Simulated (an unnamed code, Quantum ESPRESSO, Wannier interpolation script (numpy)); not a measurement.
**MnIr: intrinsic Hall effects**

Wanted: a Wannier model of MnIr with spin–orbit coupling, checked against the run, and its Hall response.

Program: the unnamed code. Level of theory: PBE, plane waves, spinors with spin–orbit coupling; Wannier interpolation. Results are calculated unless marked as measured.

This is a report of a sequence of runs, with most program output left out.

## Step 1: Starting point

It takes space group R-3m (No. 166, trigonal). Conventional cell: a = 2.649 Å, b = 2.649 Å, c = 12.720 Å, α = 90.00°, β = 90.00°, γ = 120.00°. Nearest to Mn lie 6 Ir at 2.61 Å and 6 Mn at 2.65 Å. Nearest to Ir lie 6 Mn at 2.61 Å and 6 Ir at 2.65 Å. Farther neighbours are not listed.

The cell is taken from the Materials Project. The cell comes from a database of computed structures and need not be a phase that has been made.

## Step 2: SCF on spinors

Anomalous and spin Hall currents need spin–orbit coupling here, so the states are spinors from the start. The run fixes the density and the energy scale for the windows of the Wannier step. With the coupling on, the direction of the moments lowers the symmetry and decides which components may be finite. A path through the zone is solved too, as a test for the model.

Starting order: parallel moments, majority spin along (0.00, 0.00, 1.00).

The input, input.yaml:

```yaml
crystal:
  lattice:
    - [1.3245967099, 0.764756267, 4.2398614195]
    - [-1.3245967099, 0.764756267, 4.2398614195]
    - [0.0, -1.5295125341, 4.2398614195]
  atoms:
    - { symbol: Mn, position: [0.5, 0.5, 0.5], spin: 3.5, spin_axis: [0.0, 0.0, 1.0] }
    - { symbol: Ir, position: [0.0, 0.0, 0.0] }
kpoints:
  mp_grid: { grid: [9, 9, 9] }
  band_path:
    path:
      - [0.0, 0.0, 0.0]
      - [0.5, 0.5, 0.5]
      - [0.8116437351, 0.1883562649, 0.5]
      - [0.5, -0.1883562649, 0.1883562649]
      - [0.5, 0.0, 0.0]
      - [0.0, 0.0, 0.0]
    npoints: 15
scf:
  occupations: { method: fermi_dirac, width: 0.05 }
  n_extra_bands: 22
  max_iter: 120
hamiltonian:
  xc: pbe
  pseudopotentials: { kind: nc_fr }
magnetization:
  noncollinear: true
  spin_orbit: true
basis:
  ecutwfc: 1040.0
output:
  write_bands: true
  eigenvalues: true
checkpoint:
  write: ck
```

On the command line:

```
dft run input.yaml --threads 2 --pin off --max-ram 6144MiB --backend cpu --events-out ev --progress --plain --runs-dir out
```

It took 1.7 min on 2 threads of Intel Xeon Platinum 8259CL at 2.50GHz (Skylake/Cascade Lake), shared host; peak memory 0.84 GiB; 3.3 min of CPU time.

Read from the output:

```
Fermi energy  : 22.63 eV
magnetization : 1.489 μB
```

Spin moment about the atom, smooth weight 0.5 Å wide by atom:

| atom | x (μB) | y (μB) | z (μB) | size |
| --- | --- | --- | --- | --- |
| Mn1 | 0.00 | 0.00 | 1.47 | 1.47 |
| Ir2 | 0.00 | 0.00 | -0.05 | 0.05 |

The run ends ferromagnetic, in the typed pattern.

The cutoff lies under the one recommended for these potentials, to save time; total energies need not be converged at it.

## Step 3: Wannier functions

The dense sums are done on a tight-binding model made from this coarse mesh. The frozen window covers the Fermi energy, where the model has to be best; the outer window reaches high to give the trial orbitals states to project on.

Trial orbitals: Mn 4s, Mn 4p, Mn 3d, Ir 6s, Ir 6p and Ir 5d (36 spinor functions). The windows are counted from the Fermi energy of the run before: outer to 45.3 eV above it, frozen to 3.0 eV.

input.yaml, the sections that differ from step 2:

```yaml
kpoints:
  mp_grid: { grid: [9, 9, 9] }
checkpoint:
  read: ck
  post_process_only: true
output:
  wannier:
    kmesh: [6, 6, 6]
    projections:
      - { species: Mn, l: s, shell: 4 }
      - { species: Mn, l: p, shell: 4 }
      - { species: Mn, l: d, shell: 3 }
      - { species: Ir, l: s, shell: 6 }
      - { species: Ir, l: p, shell: 6 }
      - { species: Ir, l: d, shell: 5 }
    seedname: w
    disentanglement:
      window: [12.37, 67.89]
      frozen_window: [12.37, 25.63]
      conv_tol: 1.0e-07
      mix: 1.0
    minimise: true
    conv_tol: 1.0e-05
    max_iter: 1500
    write_tb: true
    ahc: { kmesh: [24, 24, 24], sigma_tolerance_s_per_cm: 10.0 }
# crystal, scf, hamiltonian, magnetization, basis: as in step 2
```

Wall time 18 min (2 threads); peak memory 3 GiB; 36 min of CPU time.

This step gave:

```
gauge-invariant spread                         : 26.18 Å²
total spread                                   : 32.88 Å²
line searches of the spread                    : 49
subspace iterations                            : 273
mean miss of frozen states between mesh points : 0.003656 eV
```

w.ahc.toml

```text
mesh = [24, 24, 24]
sigma_tolerance_s_per_cm = 10.0
# the errors of sigma are of its sum over the zone: they say nothing of the Wannier model that is summed
dis_n_iter = 273
dis_converged = true
minimise_n_iter = 49
minimise_converged = true
minimise_end = "settled"
b_vectors_match_mmn = true
fermi_source = "both-meshes"

[[fermi]]
fermi_ev = 22.6167
sigma_source = "wannier-interpolation"
sigma_s_per_cm = [-2.9377, -6.1741, -313.7936]

[fermi.scan]
fermi_ev = 22.6167
bz_sum = "stratified"
sigma_s_per_cm = [-2.9377, -6.1741, -313.7936]
sigma_error_s_per_cm = [5.0873, 4.4512, 3.9682]
stratified_sigma_s_per_cm = [-2.9377, -6.1741, -313.7936]
stratified_standard_error_s_per_cm = [5.0873, 4.4512, 3.9682]
near_crossing_error_s_per_cm = 9.9692
filled_states_min_max = [12, 22]
cells_refined = 2545

[fermi.scan.terms_ang2]
omega_bar = [0.0000, -0.0000, 0.0015]
d_a = [-0.0007, -0.0023, -0.0065]
d_d = [0.0038, 0.0088, 0.3372]
```

The run warns that some states missed the solver's threshold; the test on the path below shows whether that reached the model.

## Step 4: Interpolation on dense meshes

Now the model is summed over the zone. Several meshes show the convergence; the finer ones use the symmetry of the state to skip equivalent points.

A script picks the subspace from the projections, lowers the spread by a short descent, and takes spin and orbital operators from the orthonormalised projections. Pairs of states closer than 0.02 eV are damped in the spin and orbital sums (the key broadening serves the optics alone). Meshes are rounded to multiples of the Wannier mesh, and the results are averaged over the point group, which imposes its zeros and equalities. The tops of the windows are set anew from the energies on the Wannier mesh. The key l_leaves_out drops the listed p shells from the orbital operator. Vectors are given as (σ_yz, σ_zx, σ_xy). The axis is that of the majority spin, which the programs print as a positive magnetization (up less down electrons); the magnetic moment of electrons points against their spin, so papers that count along it give the other sign.

The input, berry.in:

```
seed = w
model = projections
fermi_energy = 22.62557
temperature = 300
threads = 2
electrons = 16
moments = -0.000 -0.000 1.471  0.000 -0.000 -0.054
meshes = 24 24 24  54 54 54  78 78 78
reduce_mesh = true
outer_window = 12.37 66.06
frozen_window = 12.37 25.63
subspace_iterations = 15
spread_steps = 150
start = atomic
l_leaves_out = 2 5  # p shells of the metals
broadening = 0.1
plane = -0.5 -0.5 -0.0  1 0 0  0 1 0
plane_points = 61
node_window = 0.2
node_mesh = 14
tight_binding_limit = true
bands_file = bands.tsv
path = 0 0 0  0.5 0.5 0.5  0.81164374 0.18835626 0.5  0.5 -0.18835626 0.18835626  0.5 -0 -0  0 0 0
check_window = 1.5
```

On the command line:

```
python berry.py berry.in
```

Elapsed: 4.6 min, on 2 threads; peak memory 0.98 GiB.

Counting electrons on the dense mesh moves the Fermi energy by +41 meV from the typed one; the mesh and smearing of the self-consistent run and the miss of the model all enter. All sums of the script use the moved value.

The model follows the run's bands within 1.5 eV of the Fermi energy to 2.3 meV r.m.s. and 12 meV at worst, inside the 50 and 400 meV that were set as limits.

Wannier model against the run's bands. The electronic bands at the labelled points (eV, zero at the Fermi level of the self-consistent run; # counts the bands kept):

| point | #12 | #13 | #14 | #15 | #16 | #17 | #18 | #19 |
| --- | --- | --- | --- | --- | --- | --- | --- | --- |
| Γ | -1.59 | -1.41 | -1.23 | -0.72 | -0.67 | -0.19 | -0.07 | 0.79 |
| 0.47 of the way | -1.85 | -1.60 | -1.33 | -1.11 | -0.91 | -0.81 | -0.78 | 0.42 |
| T | -1.56 | -1.48 | -1.26 | -0.71 | -0.68 | -0.63 | -0.63 | -0.15 |
| 0.47 of the way | -1.71 | -1.14 | -1.06 | -0.89 | -0.84 | -0.44 | -0.35 | 0.49 |
| H2 | -1.06 | -1.02 | -0.91 | 0.29 | 0.46 | 0.51 | 0.89 | 1.57 |
| 0.47 of the way | -1.17 | -1.02 | -0.82 | 0.25 | 0.40 | 0.61 | 0.88 | 1.39 |
| H0 | -1.06 | -1.02 | -0.91 | 0.29 | 0.46 | 0.51 | 0.89 | 1.57 |
| 0.47 of the way | -1.81 | -0.99 | -0.98 | 0.05 | 0.45 | 0.53 | 0.72 | 1.34 |
| L | -1.53 | -1.46 | -1.13 | -0.90 | 0.49 | 0.63 | 1.65 | 1.68 |
| 0.47 of the way | -1.68 | -1.49 | -1.35 | -1.13 | -0.82 | -0.59 | -0.12 | 0.40 |
| Γ | -1.59 | -1.41 | -1.23 | -0.72 | -0.67 | -0.19 | -0.07 | 0.79 |

The same for DFT:

| point | #12 | #13 | #14 | #15 | #16 | #17 | #18 | #19 |
| --- | --- | --- | --- | --- | --- | --- | --- | --- |
| Γ | -1.59 | -1.41 | -1.23 | -0.72 | -0.67 | -0.19 | -0.07 | 0.79 |
| T | -1.56 | -1.48 | -1.26 | -0.71 | -0.68 | -0.63 | -0.63 | -0.15 |
| H2 | -1.06 | -1.02 | -0.92 | 0.29 | 0.46 | 0.51 | 0.89 | 1.57 |
| H0 | -1.06 | -1.02 | -0.92 | 0.29 | 0.46 | 0.51 | 0.89 | 1.57 |
| L | -1.53 | -1.46 | -1.13 | -0.90 | 0.49 | 0.63 | 1.65 | 1.69 |
| Γ | -1.59 | -1.41 | -1.23 | -0.72 | -0.67 | -0.19 | -0.07 | 0.79 |

On the meshes from coarse to fine the Hall conductivity along the spin axis at 300 K reads -302, -98 and -192 S/cm. The last step changes it by about 49 %, so the sum is not converged.

On the meshes from coarse to fine the spin Hall component z:xy at 300 K reads 84, -32 and 32 (hbar/e) S/cm. The last step changes it by about 199 %, so the sum is not converged.

T = 300 K, mesh [78, 78, 78]. Anomalous Hall conductivity, xy against shift of the Fermi energy, zero at the neutral filling:

| shift of the Fermi energy (eV) | anomalous Hall conductivity, xy (S/cm) |
| --- | --- |
| -1.50 | 207 |
| -1.40 | -609 |
| -1.35 | -586 |
| -1.25 | -404 |
| -1.20 | -580 |
| -1.10 | -490 |
| -1.00 | 203 |
| -0.95 | 686 |
| -0.85 | 1052 |
| -0.75 | 1033 |
| -0.70 | 617 |
| -0.60 | 467 |
| -0.55 | 415 |
| -0.45 | 336 |
| -0.35 | 99 |
| -0.30 | -33.1 |
| -0.20 | -218 |
| -0.10 | -274 |
| -0.05 | -274 |
| 0.00 | -192 |
| 0.05 | -135 |
| 0.10 | -77.8 |
| 0.20 | 14.1 |
| 0.30 | -18.5 |
| 0.35 | -480 |
| 0.45 | -1057 |
| 0.55 | -739 |
| 0.60 | -536 |
| 0.70 | -710 |
| 0.75 | -815 |
| 0.85 | -714 |
| 0.95 | -730 |
| 1.00 | -934 |
| 1.10 | -992 |
| 1.20 | -728 |
| 1.25 | -612 |
| 1.35 | -588 |
| 1.40 | -616 |
| 1.50 | -757 |

T = 300 K, mesh [78, 78, 78]. The spin Hall conductivity, z:xy by shift of the Fermi energy, zero at the neutral filling:

shift of the Fermi energy (eV), spin Hall conductivity, z:xy ((hbar/e) S/cm) and a bar from the least value:
```
    -1.50       -185 
    -1.40        -64 ###
    -1.35         15 #####
    -1.25         34 #####
    -1.20        157 ########
    -1.10        229 #########
    -1.00         46 #####
    -0.95         72 ######
    -0.85        100 ######
    -0.75        171 ########
    -0.70        168 ########
    -0.60         20 #####
    -0.55        -16 ####
    -0.45        -89 ##
    -0.35       -101 ##
    -0.30        -88 ##
    -0.20         18 #####
    -0.10         16 #####
    -0.05        -29 ####
     0.00         32 #####
     0.05        168 ########
     0.10        247 ##########
     0.20        362 ############
     0.30        567 #################
     0.35        582 #################
     0.45        952 ##########################
     0.55       1137 ##############################
     0.60        975 ##########################
     0.70        839 #######################
     0.75        880 ########################
     0.85        909 #########################
     0.95       1074 #############################
     1.00       1091 #############################
     1.10       1073 #############################
     1.20       1040 ############################
     1.25       1013 ###########################
     1.35        956 ##########################
     1.40        882 ########################
     1.50        953 ##########################
```

Sign(Ω) log10(1 + |Ω|/Å²), Ω along z of the filled states over k along [1.0, 0.0, 0.0] and k along [0.0, 1.0, 0.0].

Ten even steps from '0' (-0.94) to '9' (1.70), each cell a mean:
```
443433335523344443236633242344
345533333333344443432222345443
345433333333344454411222447632
333344345444456654432221035433
333343344554456555654333003323
333344447843454445444333222223
633354589403444444433334321237
323334551045444443333345421234
333344433554433333333446634532
334445444444343333334455445433
444456544443331023334445654444
444456544433320133344445654444
334544554433333343444444544433
235436644333333334455334443333
432124543333344444540155433323
732123433334444444304985453336
322222333444544454348744443333
323300333456555654455443343333
334530122234456654444543443333
236744222114454443333333334543
344543222234344443333333335543
443242336632344443325533334344
```
Columns: k along [1.0, 0.0, 0.0] from -0.5 to 0.5; rows upwards: k along [0.0, 1.0, 0.0] from -0.5 to 0.5.

Touching points found near the Fermi energy:

| k1 | k2 | k3 | lower band of the model | E - EF (eV) | Chern number (0: line or unresolved) |
| --- | --- | --- | --- | --- | --- |
| 0.4737 | 0.4737 | 0.4737 | 20 | -0.091 | 0 |
| 0.4766 | 0.1241 | 0.4765 | 14 | -0.084 | 0 |
| 0.1241 | 0.4766 | 0.4765 | 14 | -0.084 | 0 |
| 0.4769 | 0.4769 | 0.1244 | 14 | -0.084 | 0 |
| -0.4737 | -0.4737 | -0.4737 | 20 | -0.091 | 0 |
| -0.4812 | 0.4279 | -0.4091 | 19 | 0.175 | 0 |
| 0.4279 | -0.4812 | -0.4091 | 19 | 0.175 | 0 |
| -0.4091 | -0.4812 | 0.4279 | 19 | 0.175 | 0 |
| -0.4812 | -0.4091 | 0.4279 | 19 | 0.175 | 0 |
| 0.4278 | -0.4091 | -0.4812 | 19 | 0.176 | 0 |
| -0.4091 | 0.4278 | -0.4812 | 19 | 0.176 | 0 |
| 0.2776 | 0.2422 | -0.4224 | 17 | -0.179 | 1 |
| 0.2422 | 0.2776 | -0.4224 | 17 | -0.179 | 1 |
| -0.4222 | 0.2778 | 0.2425 | 17 | -0.179 | 1 |
| 0.2778 | -0.4222 | 0.2425 | 17 | -0.179 | 1 |
| 0.2424 | -0.4222 | 0.2777 | 17 | -0.179 | 1 |
| -0.4222 | 0.2424 | 0.2777 | 17 | -0.179 | 1 |
| -0.4769 | -0.4769 | -0.1244 | 14 | -0.084 | 0 |
| -0.1241 | -0.4766 | -0.4765 | 14 | -0.084 | 0 |
| -0.4766 | -0.1241 | -0.4765 | 14 | -0.084 | 0 |
| 0.2347 | -0.3955 | 0.3069 | 16 | -0.009 | 1 |
| -0.3955 | 0.2347 | 0.3069 | 16 | -0.009 | 1 |
| 0.3069 | 0.2347 | -0.3956 | 16 | -0.009 | 1 |
| 0.2347 | 0.3069 | -0.3956 | 16 | -0.009 | 1 |
| -0.3955 | 0.307 | 0.2349 | 16 | -0.01 | 1 |
| 0.307 | -0.3955 | 0.235 | 16 | -0.01 | 1 |
| 0.4916 | 0.4916 | -0.483 | 19 | -0.177 | 0 |
| 0.1688 | 0.1877 | -0.4814 | 16 | -0.11 | 0 |
| -0.4815 | 0.1876 | 0.1687 | 16 | -0.11 | 0 |
| 0.1876 | -0.4815 | 0.1687 | 16 | -0.11 | 0 |
| 0.4312 | -0.1781 | 0.4311 | 13 | 0.119 | 1 |
| -0.1781 | 0.4312 | 0.4311 | 13 | 0.119 | 1 |
| 0.4309 | 0.4309 | -0.178 | 13 | 0.12 | 1 |
| -0.3069 | -0.2347 | 0.3956 | 16 | -0.009 | -1 |
| -0.307 | 0.3955 | -0.235 | 16 | -0.01 | -1 |
| -0.2613 | -0.4506 | -0.2613 | 19 | -0.14 | 1 |
| -0.4506 | -0.2613 | -0.2613 | 19 | -0.14 | 1 |
| -0.2613 | -0.2613 | -0.4505 | 19 | -0.14 | 1 |
| -0.2145 | -0.2145 | 0.451 | 16 | -0.159 | -1 |
| 0.451 | -0.2145 | -0.2145 | 16 | -0.159 | -1 |

Lorentzian half width 0.1 eV; sound only where both levels lie in the frozen window. Table of interband conductivity by photon energy:

| photon energy (eV) | Re xx = Re yy (S/cm) | Re zz (S/cm) | Re xy (S/cm) | Im xy (S/cm) |
| --- | --- | --- | --- | --- |
| 0.0000 | 4197 | 4129 | -307 | 0 |
| 0.2500 | 5790 | 6017 | -284 | -186 |
| 0.5000 | 8048 | 8339 | -66 | -197 |
| 0.7500 | 8003 | 7551 | -2 | -54 |
| 1.0000 | 7505 | 7400 | -115 | 0 |
| 1.2500 | 8056 | 7663 | -152 | -41 |
| 1.5000 | 8745 | 8191 | -145 | -94 |
| 1.7500 | 9127 | 8845 | -136 | -134 |
| 2.0000 | 9317 | 9397 | -193 | -195 |
| 2.2500 | 9557 | 10184 | 9 | -361 |
| 2.5000 | 9311 | 10921 | 243 | -180 |
| 2.7500 | 8699 | 10732 | 133 | 124 |
| 3.0000 | 8527 | 10288 | -121 | 9 |
| 3.2500 | 7000 | 8330 | -99 | -101 |
| 3.5000 | 6196 | 7409 | -38 | -176 |
| 3.7500 | 5764 | 6586 | 0 | -157 |
| 4.0000 | 5764 | 6063 | 62 | -231 |
| 4.2500 | 5977 | 5498 | 211 | -161 |
| 4.5000 | 5733 | 5007 | 194 | -30 |
| 4.7500 | 5295 | 4625 | 173 | 31 |
| 5.0000 | 5038 | 4505 | 110 | 98 |
| 5.2500 | 4710 | 4651 | 36 | 88 |
| 5.5000 | 4460 | 4699 | 0 | 53 |
| 5.7500 | 4223 | 4545 | 14 | 35 |
| 6.0000 | 3819 | 4290 | -20 | 59 |

## Step 5: A second gauge

The Hall conductivity doesn't hang on the choice of functions if both span the same states, so a second set is a check.

The input, berry.in:

```
seed = w
model = tb_file
fermi_energy = 22.62557
temperature = 300
threads = 2
electrons = 16
moments = -0.000 -0.000 1.471  0.000 -0.000 -0.054
meshes = 24 24 24  54 54 54
all_quantities = false
reduce_mesh = true
bands_file = bands.tsv
path = 0 0 0  0.5 0.5 0.5  0.81164374 0.18835626 0.5  0.5 -0.18835626 0.18835626  0.5 -0 -0  0 0 0
check_window = 1.5
```

On the command line:

```
python berry.py berry.in
```

The job ended after 36 s (2 threads; peak memory 0.47 GiB).

Numbers from this step:

```yaml
miss_along_the_path_near_the_fermi_energy_r_m_s: 0.002922 eV
total_spread: 32.88 Å²
```

On the same mesh the Hall value goes from -98.1 to -258 S/cm, a change of 163 %, on a mesh that isn't converged, so noise and choice aren't told apart. The Nernst value goes from 1.6 to -1.4 A/(m K).

## Step 6: Summary of results

* state: ferromagnetic
* anomalous Hall conductivity at 300 K (yz, zx, xy): 0, 0, -192 S/cm
* anomalous Nernst conductivity at 300 K: 0, 0, -0.93 A/(m K), in doubt
* spin Hall conductivity z:xy (spin:current,field) at 300 K: 32 (hbar/e) S/cm
* Wannier functions: 36, miss along the path 2.3 meV r.m.s. near the Fermi energy

What this shows: At 300 K the intrinsic Hall conductivity along the spin axis is -192 S/cm (in doubt, see below). The spin Hall conductivity z:xy is 32 (hbar/e) S/cm (in doubt, see below). Within ±1.0 eV this spin Hall component is largest in size, about 1178, with the Fermi energy shifted by 0.50 eV; away from zero shift the mesh wasn't checked. Two sets of Wannier functions give Hall values 62 % apart on the same mesh. In doubt: the Hall value (not converged in the mesh), the Nernst value (not converged in the mesh) and the spin Hall value (not converged in the mesh; on the coarsest mesh the averaging over the point group removed a part that isn't small against it). A shift of the Fermi energy by ±0.1 eV moves the largest component between -274 and -77.8 S/cm, so doping, disorder or another functional can change it much. The curvature on the map reaches about 176 Å². The search found 22 touching points with a Chern number within 0.2 eV of the Fermi energy; their charges sum to +14, so the list is not whole. The program's own scan, at 0 K and at its own Fermi energy (-50 meV from the script's), gives (-3, -6, -314) S/cm (its stated error, up to 5.1, counts the sum alone), 109 S/cm from the script's 0 K value on the finest mesh. The script's fixed mesh converges poorly at 0 K, and the two use different Wannier functions. In the results only the spin Hall component with the spin along the moments is given; where spin–orbit splittings are small, it also hangs on the damping of close pairs (0.02 eV here). Only the intrinsic part is computed; wherever there are carriers, scattering adds side-jump and skew parts of either sign. The typed magnetic state was kept; it was not shown to be the lowest, and a real sample may order otherwise. The cell comes from a database of computed structures and need not be a phase that has been made.

[Logs and program files are shortened in this print: banners, set-up blocks, solver, clock and traceback lines can be left out without a mark of their own.]

[Logs are printed without paths, hosts, clocks, repeated set-up lines and the standing remarks that a program may print on its own settings, such as how far it seeks lower states.]

[Hosts, paths, dates, database ids (printed as entryN), source tags and the programs' standing remarks are cut or masked in the printed files.]

[Where a cell is said to come from a database of computed structures, the database is the Materials Project.]

[Lattice constants of own cells that a recipe calls measured were typed without a cited source.]

[This study's Quantum ESPRESSO runs used version 7.5.]
